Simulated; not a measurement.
# Angle-resolved view of monolayer GaS, strain +4 %, part 3 of 3

How far below the vacuum do the levels of monolayer GaS, strain +4 % lie, and where along the normal do they sit?

DFT, PBEsol, plane-wave PAW, scalar-relativistic; PAW set soft_1.

So far: The structure; The crystal that the slab is cut from; Relaxing the atoms; Bands by layer.

## 4. Bands by layer (continued)

Shapes are the site's partial DOS without matrix elements, which overweights lines from ligand s bands. Table of intensity by emission energy less the core level's binding energy, zero at the valence-band maximum; read off at these points; 7 of 10 lines; values in % of the unpolarised maximum:

| emission energy less the core level's binding energy (eV) | S K-beta | S K-beta, E along x | S K-beta, E along y | S K-beta, E along z | S L2,3 | Ga K-beta valence | Ga K-beta valence, E along x |
| --- | --- | --- | --- | --- | --- | --- | --- |
| -16.00 | 0.301 | 0.299 | 0.299 | 0.304 | 0.190 | 5.75 | 6.38 |
| -15.50 | 0.441 | 0.425 | 0.425 | 0.472 | 0.980 | 7.93 | 8.89 |
| -15.00 | 0.870 | 0.824 | 0.824 | 0.960 | 8.76 | 11.0 | 12.5 |
| -14.50 | 1.46 | 1.47 | 1.47 | 1.44 | 17.8 | 14.5 | 16.3 |
| -14.00 | 1.31 | 1.38 | 1.38 | 1.18 | 7.98 | 18.4 | 20.5 |
| -13.50 | 0.951 | 0.963 | 0.963 | 0.926 | 12.0 | 24.8 | 27.4 |
| -13.00 | 1.07 | 1.08 | 1.08 | 1.06 | 37.1 | 34.3 | 38.5 |
| -12.50 | 1.29 | 1.35 | 1.35 | 1.17 | 70.6 | 43.2 | 50.4 |
| -12.00 | 1.24 | 1.30 | 1.30 | 1.10 | 99.4 | 45.2 | 54.6 |
| -11.50 | 0.945 | 0.991 | 0.991 | 0.853 | 55.0 | 37.4 | 46.0 |
| -11.00 | 0.774 | 0.826 | 0.826 | 0.670 | 7.97 | 26.1 | 31.7 |
| -10.50 | 0.795 | 0.866 | 0.866 | 0.652 | 0.812 | 17.7 | 20.7 |
| -10.00 | 0.910 | 1.01 | 1.01 | 0.710 | 0.336 | 13.2 | 14.6 |
| -9.50 | 1.10 | 1.25 | 1.25 | 0.807 | 0.212 | 11.2 | 11.5 |
| -9.00 | 1.41 | 1.64 | 1.64 | 0.944 | 0.154 | 10.7 | 10.1 |
| -8.50 | 1.95 | 2.36 | 2.36 | 1.14 | 0.126 | 11.4 | 9.97 |
| -8.00 | 3.25 | 4.15 | 4.15 | 1.46 | 0.132 | 13.5 | 10.9 |
| -7.50 | 7.15 | 9.68 | 9.68 | 2.10 | 0.462 | 17.6 | 13.1 |
| -7.00 | 14.4 | 19.8 | 19.8 | 3.64 | 2.33 | 24.1 | 16.2 |
| -6.50 | 20.4 | 27.2 | 27.2 | 6.96 | 6.03 | 32.1 | 19.6 |
| -6.00 | 25.0 | 32.4 | 32.4 | 10.2 | 8.77 | 38.8 | 23.3 |
| -5.50 | 22.7 | 29.7 | 29.7 | 8.85 | 4.98 | 41.8 | 28.2 |
| -5.00 | 19.0 | 24.4 | 24.4 | 8.18 | 2.58 | 45.1 | 36.6 |
| -4.50 | 22.6 | 27.6 | 27.6 | 12.5 | 2.36 | 54.9 | 51.0 |
| -4.00 | 37.1 | 42.1 | 42.1 | 27.2 | 3.02 | 72.0 | 70.7 |
| -3.50 | 59.5 | 62.0 | 62.0 | 54.3 | 4.57 | 89.8 | 89.2 |
| -3.00 | 78.2 | 78.7 | 78.7 | 77.3 | 3.99 | 99.3 | 99.3 |
| -2.50 | 94.9 | 88.7 | 88.7 | 107 | 2.79 | 98.0 | 97.3 |
| -2.16 | 99.9 | 84.6 | 84.6 | 130 | 2.74 | 92.9 | 88.8 |
| -2.00 | 97.7 | 79.3 | 79.3 | 134 | 2.77 | 89.8 | 83.2 |
| -1.50 | 72.5 | 55.6 | 55.6 | 106 | 1.92 | 79.0 | 62.3 |
| -1.00 | 44.1 | 31.2 | 31.2 | 69.8 | 0.934 | 66.4 | 42.5 |
| -0.50 | 31.4 | 16.8 | 16.8 | 60.7 | 0.518 | 51.9 | 28.2 |
| 0.00 | 22.8 | 9.57 | 9.57 | 49.3 | 0.213 | 37.6 | 19.0 |
| 0.50 | 11.5 | 5.11 | 5.11 | 24.3 | 0.0535 | 25.7 | 13.4 |
| 1.00 | 5.23 | 2.95 | 2.95 | 9.79 | 0.0205 | 17.6 | 9.93 |

Window up to 5.4 eV. Shell moments, by row:

```csv
element,shell,occupied states an atom,centre of occupied part (eV),rms width of occupied part (eV),centre up to the window's top (eV),rms width up to the window's top (eV)
S,3s,1.628,-11.42,2.847,-9.295,5.9
S,3p,4.465,-2.927,1.955,-1.695,3.179
Ga,4s,1.133,-6.402,3.266,-2.768,5.445
Ga,4p,1.718,-5.109,4.242,0.01233,5.556
Ga,3d,9.992,-14.27,0.6773,-14.26,0.7809
```

The broadened DOS, unweighted empty DOS by E, zero at the valence-band maximum; read off at these points:

E (eV), broadened DOS, unweighted empty DOS (states/eV/cell) and a bar:
```
    -0.96       0.00 
    -0.76       0.00 
    -0.56       0.00 
    -0.36       0.00 
    -0.16       0.00 
     0.04       0.00 
     0.24       0.00 
     0.44       0.00 
     0.64       0.00 
     0.84       0.00 
     1.04       0.00 
     1.24       0.01 
     1.44       0.03 
     1.64       0.10 #
     1.84       0.31 ##
     2.04       0.73 ######
     2.24       1.33 ##########
     2.44       2.10 ################
     2.64       2.86 ######################
     2.84       3.22 #########################
     3.04       3.09 ########################
     3.24       2.64 ####################
     3.44       1.96 ###############
     3.64       1.20 #########
     3.84       0.66 #####
     4.04       0.62 #####
     4.24       1.15 #########
     4.44       2.13 ################
     4.64       3.22 #########################
     4.84       3.89 ##############################
```

The spectra weight each projected shell by its atomic cross section (Dirac–Hartree–Slater) and angular factor, for unpolarised light with the analyser at 54.7° from the beam. Broadening, on top of any smearing of the DOS itself: a Gaussian of 0.35 eV and a Lorentzian of 0.2 eV plus 0 times the binding energy (full widths), Fermi edge at 77 K. Each atom is damped by exp[−depth/(λ cos θ)], θ = 0° from the normal, λ from the universal curve. Curves are cut 10 eV under the photon energy, above any shell that the free atom's threshold puts out of reach, or at the lower edge of the window: 10.8 eV at 21.2 eV, 16.5 eV at 40.8 eV, 16.5 eV at 1486.7 eV and 16.5 eV at 8047.8 eV. Dipole terms alone, which is rough above 3 keV; no background, satellites or final-state effects.

How the area divides among the shells (%):

```csv
shell,21.2 eV,40.8 eV,1486.7 eV,8047.8 eV
S 3s,0.0,7.2,8.7,33.9
S 3p,91.1,12.9,6.2,5.2
Ga 4s,0.2,1.5,3.5,25.9
Ga 4p,8.8,1.2,2.0,4.7
Ga 3d,0.0,77.3,79.7,30.2
```

Cross sections used, in Mb an electron:

| shell | 21.2 eV | 40.8 eV | 1486.7 eV | 8047.8 eV |
| --- | --- | --- | --- | --- |
| S 3s | - | 0.21 | 9.8e-4 | 1.5e-5 |
| S 3p | 1.1 | 0.14 | 2.5e-4 | 8.4e-7 |
| Ga 4s | 0.0091 | 0.067 | 5.8e-4 | 1.6e-5 |
| Ga 4p | 0.35 | 0.035 | 2.1e-4 | 1.9e-6 |
| Ga 3d | - | 0.40 | 0.0015 | 2.2e-6 |

Regions along c: top from 11.0 to 16.0 Å, middle from 8.8 to 10.9 Å. The top region's edge passes close to a layer, so the weights are only a guide.

States with weight above 0.08 nearest the zero at K of the zone, within the window kept, -7.1 to 5.5 eV (levels that the program groups as degenerate share a row):

| E (eV) | weight, total | weight, top | weight, middle |
| --- | --- | --- | --- |
| -6.92 | 1.00 | 0.33 | 0.31 |
| -5.91 | 1.00 | 0.45 | 0.09 |
| -4.36 | 1.00 | 0.41 | 0.15 |
| -3.93 | 1.00 | 0.46 | 0.07 |
| -2.35 | 1.00 | 0.37 | 0.23 |
| -1.63 | 1.00 | 0.44 | 0.10 |
| -1.50 | 1.00 | 0.23 | 0.53 |
| 2.70 | 1.00 | 0.21 | 0.55 |
| 3.70 | 1.00 | 0.36 | 0.26 |
| 4.92 | 1.00 | 0.21 | 0.56 |

States with weight above 0.08 nearest the zero at Γ of the zone, within the window kept, -7.1 to 5.5 eV (levels that the program groups as degenerate share a row):

```csv
E (eV),"weight, total","weight, top","weight, middle"
-5.97,1.00,0.20,0.57
-3.12,1.00,0.40,0.16
-1.43,2.00,0.93,0.11
-1.30,2.00,0.95,0.07
-0.15,1.00,0.38,0.23
1.59,1.00,0.44,0.10
2.73,1.00,0.42,0.14
4.55,2.00,0.62,0.69
```

States with weight above 0.08 nearest the zero at M of the zone, within the window kept, -7.1 to 5.5 eV (levels that the program groups as degenerate share a row):

```csv
E (eV),"weight, total","weight, top","weight, middle"
-6.09,1.00,0.45,0.09
-3.15,1.00,0.31,0.36
-2.62,1.00,0.44,0.10
-2.36,1.00,0.47,0.05
-1.85,1.00,0.43,0.11
-1.29,1.00,0.28,0.42
2.06,1.00,0.32,0.33
2.30,1.00,0.42,0.14
4.56,1.00,0.35,0.25
4.73,1.00,0.33,0.33
```

The largest force component on a free atom is 0.057 eV/Å, a little over the usual target of 0.03 eV/Å.

## 5. Outcome

```json
{
 "ionisation potential": "6.03 eV",
 "electron affinity (Kohn–Sham)": "4.44 eV"
}
```

In words: The valence top of monolayer GaS, strain +4 % lies 6.03 eV below the vacuum and the lowest empty level 4.44 eV. The gap on the path is indirect, from a point between K and Γ to Γ. The scalar-relativistic gap is 0.13 eV wider than in the crystal as given, the usual direction, since the bands that disperse along the stacking narrow in few sheets; relaxation of the sheet may add to it. At 21.2 eV the valence spectrum has its highest listed peaks within 10.4 eV at 0.2 eV (S 3p), 2.0 eV (S 3p), 3.3 eV (S 3p) and 5.9 eV (S 3p). At 1486.7 eV the valence spectrum has its highest listed peaks within 13 eV at 2.0 eV (S 3p), 3.3 eV (S 3p), 5.9 eV (mixed, Ga 4s leading) and 11.9 eV (S 3s), and the deeper Ga 3d line at 14.3 eV is higher still (without the spin–orbit splitting that a measurement shows). The shell named is the one with most of the intensity, cross sections included, not always the one with most states there. In the main run, from 1486.7 eV towards hard X-rays the S 3s share grows by 25 points, as its cross section falls more slowly with photon energy than those of the shells it gains on. The strain counts from the parent's lattice, not from this functional's own. Semilocal functionals put filled localised shells such as Ga 3d too near the top of the filled states. The affinity uses the Kohn–Sham gap, which is too small, so the true affinity is lower and the true ionisation potential usually higher.

Wall times of the underlying runs (GaS, cutoff 420 eV), all on 4 threads of Arm Neoverse V2, shared host:

| run | level | atoms | k-mesh | dense mesh | wall time |
| --- | --- | --- | --- | --- | --- |
| SCF and DOS | PBEsol | 8 | 12×12×2 | 12×12×4 | 9.5 s |
| relaxation of atoms | PBEsol+D3(BJ) | 4 | 6×6×1 | – | 2.5 s |
| SCF, states at listed k-points and DOS | PBEsol | 4 | 12×12×1 | – | 8.7 s |

[Logs are printed without paths, hosts, clocks, repeated set-up lines and the standing remarks that a program may print on its own settings, such as how far it seeks lower states.]

[Hosts, paths, dates, database ids (printed as entryN), source tags and the programs' standing remarks are cut or masked in the printed files.]

[Maps of the electrostatic potential energy from the program leave out the sawtooth potential of an applied field or a dipole correction, so their vacuum need not be flat; work functions include it.]
